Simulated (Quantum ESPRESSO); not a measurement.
# LiBr: band edges, effective masses and transport

Wanted: the gap, valleys, effective masses and constant-relaxation-time transport of LiBr.

Program: Quantum ESPRESSO 7.5. Level of theory: DFT LDA, scalar-relativistic, plane waves, PseudoDojo norm-conserving pseudopotentials. Results are calculated unless marked as measured.

### 1. The structure

It takes space group Fm-3m (No. 225, cubic). The conventional cell has a = 5.501 Å, b = 5.501 Å, c = 5.501 Å, α = 90.00°, β = 90.00°, γ = 90.00°. Li has 6 Br at 2.75 Å nearest. Nearest to Br lie 6 Li at 2.75 Å. Farther neighbours and most contacts between anions are not listed.

### 2. A first look on a coarse mesh

A cheap first run: it tells metal from semiconductor and sets the mesh and the occupations of what follows.

The input, probe.in:

```
 &control
    calculation='scf',
    prefix='x',
    outdir='./tmp',
    pseudo_dir='./pseudo',
    tprnfor=.true.,
    tstress=.true.,
    verbosity='high',
 /
 &system
    ibrav=0,
    nat=2,
    ntyp=2,
    ecutwfc=74.0,
    occupations='smearing',
    smearing='gaussian',
    degauss=0.01,
 /
 &electrons
    conv_thr=1.0d-07,
    mixing_beta=0.7,
    electron_maxstep=100,
 /
ATOMIC_SPECIES
 Li      6.9400  Li.upf
 Br     79.9040  Br.upf
CELL_PARAMETERS angstrom
     0.000000000    2.750650000    2.750650000
     2.750650000    0.000000000    2.750650000
     2.750650000    2.750650000    0.000000000
ATOMIC_POSITIONS crystal
 Li     0.000000000   0.000000000   0.000000000
 Br     0.500000000   0.500000000   0.500000000
K_POINTS automatic
 6 6 6 0 0 0
```

Launch:

```console
$ OMP_NUM_THREADS=1 mpirun -n 4 pw.x -nk 4 -in probe.in > probe.out
```

The program printed:

```text
Program PWSCF v.7.5

     This program is part of the open-source Quantum ESPRESSO suite
     for quantum simulation of materials; please cite
         "P. Giannozzi et al., J. Phys.:Condens. Matter 21 395502 (2009);
         "P. Giannozzi et al., J. Phys.:Condens. Matter 29 465901 (2017);
         "P. Giannozzi et al., J. Chem. Phys. 152 154105 (2020);
     in publications or presentations arising from this work. More details at

     Message from routine setup:
     using ibrav=0 with symmetry is DISCOURAGED, use correct ibrav instead

     G-vector sticks info
     --------------------
     sticks:   dense  smooth     PW     G-vecs:    dense   smooth      PW
     Sum        1099    1099    313                24045    24045    3839

     Using Slab Decomposition

     bravais-lattice index     =            0
     lattice parameter (alat)  =       7.3510  a.u.
     unit-cell volume          =     280.8876 (a.u.)^3
     number of atoms/cell      =            2
     number of atomic types    =            2
     number of electrons       =        10.00
     number of Kohn-Sham states=            9
     kinetic-energy cutoff     =      74.0000  Ry
     charge density cutoff     =     296.0000  Ry
     scf convergence threshold =      1.0E-07
     mixing beta               =       0.7000
     number of iterations used =            8  plain     mixing
     Exchange-correlation= SLA  PW   NOGX NOGC
                           (   1   4   0   0   0   0   0)

     celldm(1)=   7.351047  celldm(2)=   0.000000  celldm(3)=   0.000000
     celldm(4)=   0.000000  celldm(5)=   0.000000  celldm(6)=   0.000000

     crystal axes: (cart. coord. in units of alat)
               a(1) = (   0.000000   0.707107   0.707107 )
               a(2) = (   0.707107   0.000000   0.707107 )
               a(3) = (   0.707107   0.707107   0.000000 )

     reciprocal axes: (cart. coord. in units 2 pi/alat)
               b(1) = ( -0.707107  0.707107  0.707107 )
               b(2) = (  0.707107 -0.707107  0.707107 )
               b(3) = (  0.707107  0.707107 -0.707107 )

     PseudoPot. # 1 for Li read from file:
     ./pseudo/Li.upf
     Pseudo is Norm-conserving, Zval =  3.0
     Using radial grid of 1944 points,  4 beta functions with:
                l(1) =   0
                l(2) =   0
                l(3) =   1
                l(4) =   1

     PseudoPot. # 2 for Br read from file:
     ./pseudo/Br.upf
     Pseudo is Norm-conserving + core correction, Zval =  7.0
     Using radial grid of 1084 points,  6 beta functions with:
                l(1) =   0
                l(2) =   0
                l(3) =   1
                l(4) =   1
                l(5) =   2
                l(6) =   2

     atomic species   valence    mass     pseudopotential
     Li                3.00     6.94000     Li( 1.00)
     Br                7.00    79.90400     Br( 1.00)

     48 Sym. Ops., with inversion, found

                                    s                        frac. trans.

      isym =  1     identity

 cryst.   s( 1) = (     1          0          0      )
                  (     0          1          0      )
                  (     0          0          1      )

 cart.    s( 1) = (  1.0000000 -0.0000000  0.0000000 )
                  ( -0.0000000  1.0000000  0.0000000 )
                  ( -0.0000000  0.0000000  1.0000000 )

      isym =  2     180 deg rotation - cart. axis [0,0,1]

 cryst.   s( 2) = (     0          1         -1      )
                  (     1          0         -1      )
                  (     0          0         -1      )

 cart.    s( 2) = ( -1.0000000  0.0000000  0.0000000 )
                  (  0.0000000 -1.0000000  0.0000000 )
                  (  0.0000000 -0.0000000  1.0000000 )

      isym =  3     180 deg rotation - cart. axis [0,1,0]

 cryst.   s( 3) = (     0         -1          1      )
                  (     0         -1          0      )
                  (     1         -1          0      )

 cart.    s( 3) = ( -1.0000000 -0.0000000 -0.0000000 )
                  (  0.0000000  1.0000000 -0.0000000 )
                  (  0.0000000  0.0000000 -1.0000000 )

      isym =  4     180 deg rotation - cart. axis [1,0,0]

 cryst.   s( 4) = (    -1          0          0      )
                  (    -1          0          1      )
                  (    -1          1          0      )

 cart.    s( 4) = (  1.0000000  0.0000000 -0.0000000 )
                  ( -0.0000000 -1.0000000 -0.0000000 )
                  ( -0.0000000 -0.0000000 -1.0000000 )

      isym =  5     180 deg rotation - cart. axis [1,1,0]

 cryst.   s( 5) = (    -1          0          1      )
[...]
cart.    s( 5) = ( -0.0000000  1.0000000 -0.0000000 )
[...]
isym =  6     180 deg rotation - cart. axis [1,-1,0]

 cryst.   s( 6) = (     0         -1          0      )
[...]
cart.    s( 6) = (  0.0000000 -1.0000000 -0.0000000 )
[...]
isym =  7      90 deg rotation - cart. axis [0,0,-1]

 cryst.   s( 7) = (     0          1          0      )
[...]
cart.    s( 7) = (  0.0000000  1.0000000  0.0000000 )
[...]
isym =  8      90 deg rotation - cart. axis [0,0,1]

 cryst.   s( 8) = (     1          0         -1      )
[...]
cart.    s( 8) = ( -0.0000000 -1.0000000  0.0000000 )
[...]
isym =  9     180 deg rotation - cart. axis [1,0,1]

 cryst.   s( 9) = (    -1          1          0      )
[...]
cart.    s( 9) = (  0.0000000  0.0000000  1.0000000 )
[...]
isym = 10     180 deg rotation - cart. axis [-1,0,1]

 cryst.   s(10) = (     0          0         -1      )
[...]
cart.    s(10) = ( -0.0000000  0.0000000 -1.0000000 )
[...]
isym = 11      90 deg rotation - cart. axis [0,1,0]

 cryst.   s(11) = (     0          0          1      )
[...]
cart.    s(11) = ( -0.0000000 -0.0000000  1.0000000 )
[...]
isym = 12      90 deg rotation - cart. axis [0,-1,0]

 cryst.   s(12) = (     1         -1          0      )
[...]
cart.    s(12) = (  0.0000000 -0.0000000 -1.0000000 )
[...]
isym = 13     180 deg rotation - cart. axis [0,1,1]

 cryst.   s(13) = (     1          0          0      )
[...]
cart.    s(13) = ( -1.0000000  0.0000000 -0.0000000 )
[...]
isym = 14     180 deg rotation - cart. axis [0,1,-1]

[...]
11.5459

     occupation numbers
     1.0000   1.0000   1.0000   1.0000   1.0000   0.0000   0.0000   0.0000
     0.0000

          k = 0.2357 0.2357-0.2357 (  2992 PWs)   bands (ev):

   -41.5389 -11.3890  -0.5884   1.5640   1.5640   7.3605  10.1727  10.1727
    12.0753

     occupation numbers
     1.0000   1.0000   1.0000   1.0000   1.0000   0.0000   0.0000   0.0000
     0.0000

          k =-0.3536-0.3536 0.3536 (  2998 PWs)   bands (ev):

   -41.5386 -11.2622  -1.1633   1.5042   1.5042   7.1199   9.6778   9.6778
    13.2927

     occupation numbers
     1.0000   1.0000   1.0000   1.0000   1.0000   0.0000   0.0000   0.0000
     0.0000

          k = 0.2357 0.0000-0.0000 (  2990 PWs)   bands (ev):

   -41.5394 -11.5850   0.8671   1.4365   1.4365   7.7618  10.6617  10.6673
    12.2459

     occupation numbers
     1.0000   1.0000   1.0000   1.0000   1.0000   0.0000   0.0000   0.0000
     0.0000

          k = 0.3536 0.1179-0.1179 (  3008 PWs)   bands (ev):

   -41.5389 -11.3874  -0.2199   1.1862   1.2216   8.4667   9.7052  10.5091
    11.5499

     occupation numbers
     1.0000   1.0000   1.0000   1.0000   1.0000   0.0000   0.0000   0.0000
     0.0000

          k =-0.2357-0.4714 0.4714 (  3033 PWs)   bands (ev):

   -41.5385 -11.2166  -0.9510   0.8122   1.2437   8.1046   9.5507  10.5051
    12.2965

     occupation numbers
     1.0000   1.0000   1.0000   1.0000   1.0000   0.0000   0.0000   0.0000
     0.0000

          k =-0.1179-0.3536 0.3536 (  3025 PWs)   bands (ev):

   -41.5386 -11.2612  -0.7476   0.6596   1.4827   8.1220  10.0533  10.1371
    11.9569

     occupation numbers
     1.0000   1.0000   1.0000   1.0000   1.0000   0.0000   0.0000   0.0000
     0.0000

          k = 0.0000-0.2357 0.2357 (  3000 PWs)   bands (ev):

[...]
occupation numbers
[...]
k = 0.4714 0.0000-0.0000 (  3042 PWs)   bands (ev):

[...]
occupation numbers
[...]
k =-0.1179-0.5893 0.5893 (  3023 PWs)   bands (ev):

[...]
occupation numbers
[...]
k =-0.0000-0.4714 0.4714 (  3024 PWs)   bands (ev):

[...]
occupation numbers
[...]
k =-0.7071 0.0000 0.0000 (  3026 PWs)   bands (ev):

   -41.5382 -11.0705  -1.1778   0.6056   0.6056   7.8412   8.6879  13.1085
    13.9121

     occupation numbers
     1.0000   1.0000   1.0000   1.0000   1.0000   0.0000   0.0000   0.0000
     0.0000

          k =-0.2357-0.4714 0.7071 (  3021 PWs)   bands (ev):

   -41.5385 -11.2150  -0.5790   0.3369   1.0958   9.1190   9.6241  10.1637
    12.0467

     occupation numbers
     1.0000   1.0000   1.0000   1.0000   1.0000   0.0000   0.0000   0.0000
     0.0000

          k =-0.1179-0.3536 0.5893 (  3032 PWs)   bands (ev):

   -41.5383 -11.1239  -0.6925  -0.0406   0.9191   9.2042   9.4944  11.2591
    11.6687

     occupation numbers
     1.0000   1.0000   1.0000   1.0000   1.0000   0.0000   0.0000   0.0000
     0.0000

          k =-0.7071 0.2357 0.0000 (  3022 PWs)   bands (ev):

   -41.5382 -11.0743  -0.8241   0.0411   0.6071   8.7446   9.8978  11.3347
    12.0868

     occupation numbers
     1.0000   1.0000   1.0000   1.0000   1.0000   0.0000   0.0000   0.0000
     0.0000

     the Fermi energy is     4.3652 ev

!    total energy              =     -46.02896098 Ry
     estimated scf accuracy    <       0.00000007 Ry
     smearing contrib. (-TS)   =      -0.00000000 Ry
     internal energy E=F+TS    =     -46.02896098 Ry

     The total energy is F=E-TS. E is the sum of the following terms:
     one-electron contribution =      -8.94936919 Ry
     hartree contribution      =       6.47508755 Ry
     xc contribution           =     -13.57273719 Ry
     ewald contribution        =     -29.98194216 Ry

     convergence has been achieved in   5 iterations

     Forces acting on atoms (cartesian axes, Ry/au):

     atom    1 type  1   force =     0.00000000    0.00000000    0.00000000
     atom    2 type  2   force =     0.00000000    0.00000000    0.00000000
     The non-local contrib.  to forces
     atom    1 type  1   force =     0.00000000    0.00000000    0.00000000
     atom    2 type  2   force =     0.00000000   -0.00000000   -0.00000000
     The ionic contribution  to forces
     atom    1 type  1   force =    -0.00000000   -0.00000000   -0.00000000
     atom    2 type  2   force =    -0.00000000    0.00000000   -0.00000000
     The local contribution  to forces
     atom    1 type  1   force =    -0.00000000   -0.00000000   -0.00000000
     atom    2 type  2   force =     0.00000000    0.00000000    0.00000000
     The core correction contribution to forces
     atom    1 type  1   force =     0.00000000    0.00000000    0.00000000
     atom    2 type  2   force =    -0.00000000    0.00000000   -0.00000000
     The Hubbard contrib.    to forces
     atom    1 type  1   force =     0.00000000    0.00000000    0.00000000
     atom    2 type  2   force =     0.00000000    0.00000000    0.00000000
     The SCF correction term to forces
     atom    1 type  1   force =    -0.00000000    0.00000000   -0.00000000
     atom    2 type  2   force =     0.00000000    0.00000000    0.00000000

     Total force =     0.000000     Total SCF correction =     0.000000

     Computing stress (Cartesian axis) and pressure

          total   stress  (Ry/bohr**3)                   (kbar)     P=      -28.35
  -0.00019273   0.00000000   0.00000000          -28.35        0.00        0.00
   0.00000000  -0.00019273   0.00000000            0.00      -28.35        0.00
   0.00000000   0.00000000  -0.00019273            0.00        0.00      -28.35

     kinetic stress (kbar)   6635.24     -0.00      0.00
                                0.00   6635.24      0.00
                               -0.00      0.00   6635.24

     local   stress (kbar)  -1830.85     -0.00     -0.00
                               -0.00  -1830.85     -0.00
                               -0.00     -0.00  -1830.85

     nonloc. stress (kbar)   1031.49     -0.00      0.00
                               -0.00   1031.49     -0.00
                                0.00     -0.00   1031.49

     hartree stress (kbar)   1130.37      0.00      0.00
                                0.00   1130.37      0.00
                                0.00      0.00   1130.37

     exc-cor stress (kbar)   1046.06      0.00      0.00
                                0.00   1046.06      0.00
                                0.00      0.00   1046.06

     corecor stress (kbar)  -2806.66     -0.00      0.00
                               -0.00  -2806.66     -0.00
                                0.00     -0.00  -2806.66

     ewald   stress (kbar)  -5234.00     -0.00      0.00
                               -0.00  -5234.00      0.00
                                0.00      0.00  -5234.00

     hubbard stress (kbar)      0.00      0.00      0.00
                                0.00      0.00      0.00
                                0.00      0.00      0.00

     DFT-D   stress (kbar)      0.00      0.00      0.00
[...]
XDM     stress (kbar)      0.00      0.00      0.00
[...]
dft-nl  stress (kbar)      0.00      0.00      0.00
                                0.00      0.00      0.00
                                0.00      0.00      0.00

     TS-vdW  stress (kbar)      0.00      0.00      0.00
                                0.00      0.00      0.00
                                0.00      0.00      0.00

     MDB     stress (kbar)      0.00      0.00      0.00
                                0.00      0.00      0.00
                                0.00      0.00      0.00

     3D-RISM stress (kbar)      0.00      0.00      0.00
                                0.00      0.00      0.00
                                0.00      0.00      0.00

     Writing all to output data dir ./tmp/x.save/ :
     XML data file, charge density, pseudopotentials, collected wavefunctions

   JOB DONE.
```

Wall time 2.9 s (4 MPI ranks of Intel Xeon Platinum 8259CL at 2.50GHz (Skylake/Cascade Lake), shared host); peak memory 0.08 GiB.

This step gave:

| Quantity | Value |
| --- | --- |
| free energy | -626.2559 eV |
| energy per atom | -313.1280 eV |
| volume per atom | 20.81 Å³ |
| pressure | -2.835 GPa |
| gap on the ground-state mesh | 4.643 eV |

The cell starts stretched (-2.8 GPa), and the mesh shows a gap of 4.64 eV.

[end of part 1 of 4]

[Launcher and loader lines and one remark on files are left out of these logs.]

[Logs are printed without paths, hosts, clocks, repeated set-up lines and the standing remarks that a program may print on its own settings, such as how far it seeks lower states.]

[Hosts, paths, dates, database ids (printed as entryN), source tags and the programs' standing remarks are cut or masked in the printed files.]
